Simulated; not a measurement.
**Charge state −1 of N_Si in Si (Fd-3m)**

Wanted: the geometry of N_Si at charge −1 in Si (Fd-3m), and the states that it brings. We take a cell of 72 host atoms with 1 Si taken out and 1 N put in.

Calculated with an electronic-structure code; plane-wave PAW DFT, PBEsol; relaxation and single points of a defect supercell at fixed charge in a uniform background.

## (1) Set-up

The cell holds 72 atoms: 71 Si and 1 N. Cell: a = 11.527 Å, b = 11.527 Å, c = 15.369 Å, α = 60.0°, β = 60.0°, γ = 60.0°. It derives from Si (space group Fd-3m). Nearest the centre at fractional (0.583, 0.583, 0.438): N35 at 0.00 Å, Si38 at 2.35 Å, Si60 at 2.35 Å, Si44 at 2.35 Å, Si36 at 2.35 Å, Si59 at 3.84 Å, Si57 at 3.84 Å, Si43 at 3.84 Å. The cell carries charge −1.

Coordinates:

```xyz
72
Lattice="0.0000 8.1506 8.1506 8.1506 0.0000 8.1506 10.8674 10.8674 0.0000" Properties=species:S:1:pos:R:3 pbc="T T T"
Si    4.0753    4.0753    4.0753
Si    2.7169    2.7169    2.7169
Si    6.7922    6.7922    4.0753
Si    5.4337    5.4337    2.7169
Si    9.5090    9.5090    4.0753
Si    8.1506    8.1506    2.7169
Si   12.2259   12.2259    4.0753
Si   10.8674   10.8674    2.7169
Si    6.7922    4.0753    6.7922
Si    5.4337    2.7169    5.4337
Si    9.5090    6.7922    6.7922
Si    8.1506    5.4337    5.4337
Si   12.2259    9.5090    6.7922
Si   10.8674    8.1506    5.4337
Si   14.9427   12.2259    6.7922
Si   13.5843   10.8674    5.4337
Si    9.5090    4.0753    9.5090
Si    8.1506    2.7169    8.1506
Si   12.2259    6.7922    9.5090
Si   10.8674    5.4337    8.1506
Si   14.9427    9.5090    9.5090
Si   13.5843    8.1506    8.1506
Si   17.6596   12.2259    9.5090
Si   16.3012   10.8674    8.1506
Si    4.0753    6.7922    6.7922
Si    2.7169    5.4337    5.4337
Si    6.7922    9.5090    6.7922
Si    5.4337    8.1506    5.4337
Si    9.5090   12.2259    6.7922
Si    8.1506   10.8674    5.4337
Si   12.2259   14.9427    6.7922
Si   10.8674   13.5843    5.4337
Si    6.7922    6.7922    9.5090
Si    5.4337    5.4337    8.1506
N     9.5090    9.5090    9.5090
Si    8.1506    8.1506    8.1506
Si   12.2259   12.2259    9.5090
Si   10.8674   10.8674    8.1506
Si   14.9427   14.9427    9.5090
Si   13.5843   13.5843    8.1506
Si    9.5090    6.7922   12.2259
Si    8.1506    5.4337   10.8674
Si   12.2259    9.5090   12.2259
Si   10.8674    8.1506   10.8674
Si   14.9427   12.2259   12.2259
Si   13.5843   10.8674   10.8674
Si   17.6596   14.9427   12.2259
Si   16.3012   13.5843   10.8674
Si    4.0753    9.5090    9.5090
Si    2.7169    8.1506    8.1506
Si    6.7922   12.2259    9.5090
Si    5.4337   10.8674    8.1506
Si    9.5090   14.9427    9.5090
Si    8.1506   13.5843    8.1506
Si   12.2259   17.6596    9.5090
Si   10.8674   16.3012    8.1506
Si    6.7922    9.5090   12.2259
Si    5.4337    8.1506   10.8674
Si    9.5090   12.2259   12.2259
Si    8.1506   10.8674   10.8674
Si   12.2259   14.9427   12.2259
Si   10.8674   13.5843   10.8674
Si   14.9427   17.6596   12.2259
Si   13.5843   16.3012   10.8674
Si    9.5090    9.5090   14.9427
Si    8.1506    8.1506   13.5843
Si   12.2259   12.2259   14.9427
Si   10.8674   10.8674   13.5843
Si   14.9427   14.9427   14.9427
Si   13.5843   13.5843   13.5843
Si   17.6596   17.6596   14.9427
Si   16.3012   16.3012   13.5843
```

The host's dielectric constants go in as inputs: 13.29 for the electrons alone, 13.29 with the ions, computed on the host (DFPT, PBEsol).

The cell's shortest repeat is 11.5 Å.

## (2) Geometry, PBEsol

Each atom starts 0.05 Å or so off its site in a random direction: a symmetric start keeps its symmetry, and would miss off-centre moves and Jahn–Teller distortions. Forces are taken at one point at (¼, ¼, ¼). The cell holds 1 electron more than the neutral one, with a uniform background that keeps it neutral on the whole.

File qm1.relax/input.yaml:

```yaml
crystal:
  lattice:
    - [0.0, 2.71686156, 2.71686156]
    - [2.71686156, 0.0, 2.71686156]
    - [2.71686156, 2.71686156, 0.0]
  atoms:
    - { symbol: Si, position: [0.75, 0.75, 0.75] }
    - { symbol: Si, position: [0.5, 0.5, 0.5] }
  supercell: [3, 3, 4]
  defects: [{ substitution: { at: 34, symbol: "N" } }]
total_charge: -1
basis:
  ecutwfc: 420
  xc_grid: 2
hamiltonian:
  xc: pbesol
kpoints:
  mp_grid: { grid: [1, 1, 1], shift: [0.25, 0.25, 0.25] }
scf:
  occupations: { method: fixed }
  max_iter: 60
output:
  forces: true
  charged_corrections: { epsilon: 13.29, static_epsilon: 13.29 }
relax:
  f_tol: 0.02
  max_steps: 80
  random_displacement: { amplitude: 0.05, seed: 9383 }
checkpoint:
  write: "../qm1.relax.run"
  compress: false
  write_wavefunctions: true
  write_every: 100000
```

The run is started by

```bash
> dft run input.yaml --threads 4 --pin off --max-ram 6594MiB --backend cpu --events-out ev --progress --plain --runs-dir out
```

Numbers of over 12 decimals in the logs are rounded to 6 here.

The program printed:

```text
[... repeated set-up lines and file paths are left out, and long positions are rounded to six places ...]
Engine: dft, aarch64-unknown-linux-gnu
Pseudopotentials: kind: paw
Pseudopotential: Si, paw, valence charge 4, recommended cutoff 420 eV (normal), Si.paw
Pseudopotential: N, paw, valence charge 5, recommended cutoff 420 eV (normal), N.paw
Functional definition: PBEsol
  exchange = pbesol_x
  correlation = pbesol_c
Crystal: 72 atoms, lattice volume = 1443.893 Å³
Basis set: ecut = 420 eV, 28153 PW (Γ), exchange–correlation on 160×160×216 points (8 copies of the dense FFT grid, shifted against one another)
Bands: 217, of which v1, the nominal top of the filled ones, is band 145 counted from 1 (144 counted from 0)
Symmetry: 1 space group operations
k-points: 1
Non-local potential: Si, projectors of the file, l = 0: 2, l = 1: 2, l = 2: 2
Non-local potential: N, projectors of the file, l = 0: 2, l = 1: 2, l = 2: 1
PAW form: soft (Blöchl's): semilocal exchange-correlation on the pseudo side does not see the compensation charge
PAW frozen core: Si, regenerated for the run's functional, and the local potential with it (the file was generated under x = pbe(κ = 0.804, μ = 0.219515), c = pbe(β = 0.066725))
PAW frozen core: N, regenerated for the run's functional, and the local potential with it (the file was generated under x = pbe(κ = 0.804, μ = 0.219515), c = pbe(β = 0.066725))
PAW one-centre angular grid: Si, 110 points (default); XC on 64 Gauss nodes
PAW one-centre angular grid: N, 110 points (default); XC on 64 Gauss nodes
Initial density: superposition of atomic densities (neutral atoms scaled as one to the charged cell's electrons: chi_scale 0, normalization atom), corrected by the library's trained network
Initial wavefunctions: pseudopotential atomic-orbital guess
Functional: x = pbesol(κ = 0.804, μ = 0.123457), c = pbesol(β = 0.046)
SCF iter   1: F=—  HF=-44490.745261 eV  |F-HF|=—  |Δ(HF+E_count)|=         —  Δρ=4.59e-3  dr2=9.05e-1  ethr=1.77e-3  ⟨swp⟩=5.0  Hψ=896  notcnv=0  defer=70
preconditioner: auto → Resta (q_TF=auto, 2.088 Å⁻¹)  ε∞=5.6  [insulator: Δε(μ)=0.440 eV  Ē_g=7.728 eV  n_scr=224 (ndim 8)  ℏωp=16.6 eV  f_vac=0.000  ε∞_Penn≈5.6]
SCF iter   2: F=—  HF=-44490.590516 eV  |F-HF|=—  |Δ(HF+E_count)|=   1.55e-1  Δρ=2.49e-3  dr2=1.71e-1  ethr=3.12e-4  ⟨swp⟩=2.0  Hψ=372  notcnv=0  defer=70
SCF iter   3: F=—  HF=-44490.569333 eV  |F-HF|=—  |Δ(HF+E_count)|=   2.12e-2  Δρ=2.37e-3  dr2=1.20e-1  ethr=5.90e-5  ⟨swp⟩=2.0  Hψ=298  notcnv=0  defer=70
SCF iter   4: F=—  HF=-44490.557079 eV  |F-HF|=—  |Δ(HF+E_count)|=   1.23e-2  Δρ=1.11e-3  dr2=3.36e-2  ethr=4.15e-5  ⟨swp⟩=2.0  Hψ=298  notcnv=0  defer=70
SCF iter   5: F=—  HF=-44490.553848 eV  |F-HF|=—  |Δ(HF+E_count)|=   3.23e-3  Δρ=2.75e-4  dr2=1.84e-3  ethr=1.16e-5  ⟨swp⟩=2.0  Hψ=298  notcnv=0  defer=70
SCF iter   6: F=—  HF=-44490.554310 eV  |F-HF|=—  |Δ(HF+E_count)|=   4.62e-4  Δρ=7.91e-5  dr2=1.83e-4  ethr=6.36e-7  ⟨swp⟩=2.0  Hψ=218  notcnv=0  defer=70
SCF iter   7: F=-44490.554351 eV  HF=-44490.554352 eV  |F-HF|=2.75e-7  |Δ(HF+E_count)|=   4.18e-5  Δρ=1.48e-5  dr2=5.22e-6  ethr=3.45e-9  ⟨swp⟩=3.0  Hψ=707  notcnv=0
SCF 1 converged in 7 iterations: F = -44490.554351 eV  dr2 = 5.22e-6
  greatest PAW one-centre occupation: 0.835 electrons in one spin orbital (limit 2), on the N atom at site 34 (counted from 0), in its partial waves of l = 0
relax step   1: F+E_penalty+E_count = -44490.55435130 eV  Δ(F+E_penalty+E_count) = +0.000e0 eV  max|allowed force component| = 1.849e0 eV/Å  Δτ_max = 0.0000 Å  (7 SCF iters, dr2 threshold 1.00e-5 eV, accepted)
[... the SCF cycles and remarks between the steps are left out from here to the last step ...]
relax step   2: F+E_penalty+E_count = -44493.04782394 eV  Δ(F+E_penalty+E_count) = -2.493e0 eV  max|allowed force component| = 9.683e-1 eV/Å  Δτ_max = 0.1949 Å  (6 SCF iters, dr2 threshold 1.00e-4 eV, accepted)
relax step   3: F+E_penalty+E_count = -44493.77153166 eV  Δ(F+E_penalty+E_count) = -7.237e-1 eV  max|allowed force component| = 1.315e-1 eV/Å  Δτ_max = 0.1989 Å  (6 SCF iters, dr2 threshold 5.86e-5 eV, accepted)
relax step   4: F+E_penalty+E_count = -44493.80989185 eV  Δ(F+E_penalty+E_count) = -3.836e-2 eV  max|allowed force component| = 5.148e-2 eV/Å  Δτ_max = 0.0480 Å  (6 SCF iters, dr2 threshold 1.08e-6 eV, accepted)
relax step   5: F+E_penalty+E_count = -44493.81260147 eV  Δ(F+E_penalty+E_count) = -2.710e-3 eV  max|allowed force component| = 2.857e-2 eV/Å  Δτ_max = 0.0093 Å  (6 SCF iters, accepted)
SCF iter   1: F=—  HF=-44493.812688 eV  |F-HF|=—  |Δ(HF+E_count)|=         —  Δρ=1.66e-4  dr2=2.95e-4  ethr=1.12e-6  ⟨swp⟩=5.0  Hψ=425  notcnv=0  defer=70
SCF iter   2: F=—  HF=-44493.812642 eV  |F-HF|=—  |Δ(HF+E_count)|=   4.56e-5  Δρ=9.10e-5  dr2=8.24e-5  ethr=1.02e-7  ⟨swp⟩=1.0  Hψ=225  notcnv=0  defer=70
SCF iter   3: F=—  HF=-44493.812963 eV  |F-HF|=—  |Δ(HF+E_count)|=   3.20e-4  Δρ=3.19e-5  dr2=1.75e-5  ethr=2.84e-8  ⟨swp⟩=2.0  Hψ=294  notcnv=0  defer=68
SCF iter   4: F=—  HF=-44493.812960 eV  |F-HF|=—  |Δ(HF+E_count)|=   3.08e-6  Δρ=5.83e-6  dr2=6.83e-7  ethr=6.04e-9  ⟨swp⟩=2.0  Hψ=294  notcnv=0  defer=68
SCF iter   5: F=-44493.812960 eV  HF=-44493.812960 eV  |F-HF|=1.11e-9  |Δ(HF+E_count)|=   6.29e-8  Δρ=1.52e-6  dr2=3.65e-8  ethr=3.45e-11  ⟨swp⟩=5.0  Hψ=657  notcnv=0
SCF 6 converged in 5 iterations: F = -44493.812960 eV  dr2 = 3.65e-8
relax step   6: F+E_penalty+E_count = -44493.81295954 eV  Δ(F+E_penalty+E_count) = -3.581e-4 eV  max|allowed force component| = 1.510e-2 eV/Å  Δτ_max = 0.0045 Å  (5 SCF iters, accepted)
NSCF: frozen V_eff on 1 k-points
the band table was solved once a step of the walk had ended and its energy, with any forces and stress, was formed, with the checks that follow a solve (1214 applications of the Hamiltonian). They found nothing against the state; [...]
SCF converged after 5 iterations
Free energy (F): -44493.812960 eV
Harris-Foulkes:  -44493.812960 eV  (|F-HF|=1.11e-9)
Internal energy: -44493.812960 eV  (E = F + TS)
E sigma→0 (E₀):  -44493.812960 eV
Fermi energy:    6.254594 eV
--- Per-component energies (eV) ---
  E_band       = 291.150760
  E_kinetic    = 2987.381620
  E_local      = -2316.737876  (includes V_loc(G=0)·N_el)
  E_nonlocal   = 1888.503183
  E_hartree    = 663.042843
  E_xc         = -3941.924673
  E_vxc        = -3401.576539  (∫ρ·V_xc dr)
  E_paw        = -35545.467230  (= ΣΔE_a)
  E_vpaw       = -192.504283  (= ΣTr[D̂ρ^β])
  E_aug_tail   = 0.000508  (compensation charges beyond the density's cutoff)
  E_ewald      = -8230.880240
  E_core_change = 2.268905  (= ΣΔE_core)
  E_smearing   = -0.000000  (= −TS)
  E_closure    = -0.000000  (closes the sum)
  E_deformation_potential = -12.449762  (in the stress; not in F)
  Σ components = -44493.812960   (vs F -44493.812960, Δ=0.00e0)
--- Forces (eV/Å), atoms counted from 1 ---
  atom   1  Si    -0.00181364    -0.00215464     0.00000082
  atom   2  Si    -0.00009279     0.00022691    -0.00019188
  [... 8 atoms left out ...]
  atom  11  Si     0.00149826     0.00179549    -0.00083339
  [... 1 atom left out ...]
  atom  13  Si     0.00074905    -0.00274307    -0.00167530
  [... 13 atoms left out ...]
  atom  27  Si     0.00142645    -0.00116858    -0.00105841
  [... 1 atom left out ...]
  atom  29  Si    -0.00071872     0.00045356    -0.00222591
  [... 3 atoms left out ...]
  atom  33  Si     0.00087261     0.00163621     0.00116856
  [... 1 atom left out ...]
  atom  35  N     -0.01084264     0.01510078    -0.00679162
  atom  36  Si    -0.00103447     0.00119534    -0.00005919
  [... 1 atom left out ...]
  atom  38  Si    -0.00372710    -0.00377989     0.00327811
  [... 5 atoms left out ...]
  atom  44  Si     0.00764353    -0.00490165     0.00815833
  [... 15 atoms left out ...]
  atom  60  Si     0.00618461    -0.00651361    -0.00476739
  [... 12 atoms left out ...]
  max |Σ_I F_I| component: 4.39e-5 eV/Å
--- Charged-cell corrections in eV (Makov–Payne, q = -1.000 e, ε = 13.290) ---
  F (periodic)     = -44493.812960  (uncorrected; the corrections below are reported, never added to it)
  E_corr1          = +0.136236  (monopole, q²α_M/2εL)
  F Makov-Payne    = -44493.676724  (F + E_corr1; no measured alignment; for a localised charge, not one spread in a band: unchecked)
  no potential alignment in this run, which stands beside a crystal: run the host's input off dft write-host-input, and read the two finished runs by dft place-levels (neither reads a slab, a wire or a sheet, whose cell leaves a vacuum)
--- Band table (eV) ---
  k-point 0: bands = ["-9.9354", "-5.6782", "-5.0657", "-4.9666", [... 209 left out ...] "10.1377", "10.1405", "10.1559", "10.1746"]
--- Relaxed structure (6 steps of the walk, 6 accepted, 0 SCFs on fresh bases) ---
  F+E_penalty+E_count = -44493.81295954 eV   max|allowed force component| = 1.510e-2 eV/Å
  atoms:
    - { symbol: Si, position: [0.249422, 0.249000, 0.189481] }
    - { symbol: Si, position: [0.167532, 0.167193, 0.123893] }
    [... 8 atoms left out ...]
    - { symbol: Si, position: [0.260404, 0.583111, 0.436064] }
    [... 1 atom left out ...]
    - { symbol: Si, position: [0.263119, 0.584390, 0.677795] }
    [... 13 atoms left out ...]
    - { symbol: Si, position: [0.583415, 0.260171, 0.436043] }
    [... 1 atom left out ...]
    - { symbol: Si, position: [0.584714, 0.262897, 0.677689] }
    [... 3 atoms left out ...]
    - { symbol: Si, position: [0.585594, 0.585306, 0.191528] }
    [... 1 atom left out ...]
    - { symbol: N, position: [0.583933, 0.584257, 0.438259] }
    - { symbol: Si, position: [0.513663, 0.513571, 0.382356] }
    [... 1 atom left out ...]
    - { symbol: Si, position: [0.515180, 0.515030, 0.594055] }
    [... 5 atoms left out ...]
    - { symbol: Si, position: [0.505267, 0.798397, 0.387870] }
    [... 15 atoms left out ...]
    - { symbol: Si, position: [0.799212, 0.504894, 0.387776] }
    [... 12 atoms left out ...]
```

Wall time 65 s (4 threads of Arm Neoverse V2, shared host); peak memory 2 GiB.

Relaxation path:

```tsv
step	energy less that of the first step (eV)	largest force component (eV/Å)
1	0.0000	1.8489
2	-2.4935	0.9683
3	-3.2172	0.1315
4	-3.2555	0.0515
5	-3.2582	0.0286
6	-3.2586	0.0151
```

The atoms that moved most (Å, from the sites as typed, ahead of the random displacement, the mean shift of all atoms taken out):

```tsv
atom	dx	dy	dz	length
Si38	-0.214	-0.215	0.245	0.390
Si36	0.190	0.189	0.220	0.347
Si44	-0.145	0.180	-0.244	0.336
Si60	0.179	-0.142	-0.240	0.331
Si29	-0.002	-0.098	0.115	0.151
Si13	-0.097	-0.001	0.114	0.150
Si41	0.041	0.090	-0.106	0.145
Si57	0.089	0.042	-0.105	0.143
```

The largest force component ends at 0.0151 eV/Å, within the tolerance of 0.02 eV/Å. The energy fell by 3.26 eV, counted from the randomly displaced start.

Neighbours of N35 at the end:

```tsv
atom	distance (Å)
Si38	1.955
Si44	2.017
Si60	2.028
Si36	2.028
Si13	3.690
Si29	3.692
Si41	3.704
Si57	3.709
Si37	3.713
Si43	3.739
Si59	3.746
Si11	3.753
Si27	3.756
```

(Continued in part 2 of 2.)

[Logs are printed without paths, hosts, clocks, repeated set-up lines and the standing remarks that a program may print on its own settings, such as how far it seeks lower states.]

[Hosts, paths, dates, database ids (printed as entryN), source tags and the programs' standing remarks are cut or masked in the printed files.]

[A defect's name tells the site on which it was built; relaxed atoms can leave that site.]

[For some hosts the program warned that the k-mesh of the response run may be too coarse for force constants and the static dielectric constant; such warnings are not shown here.]
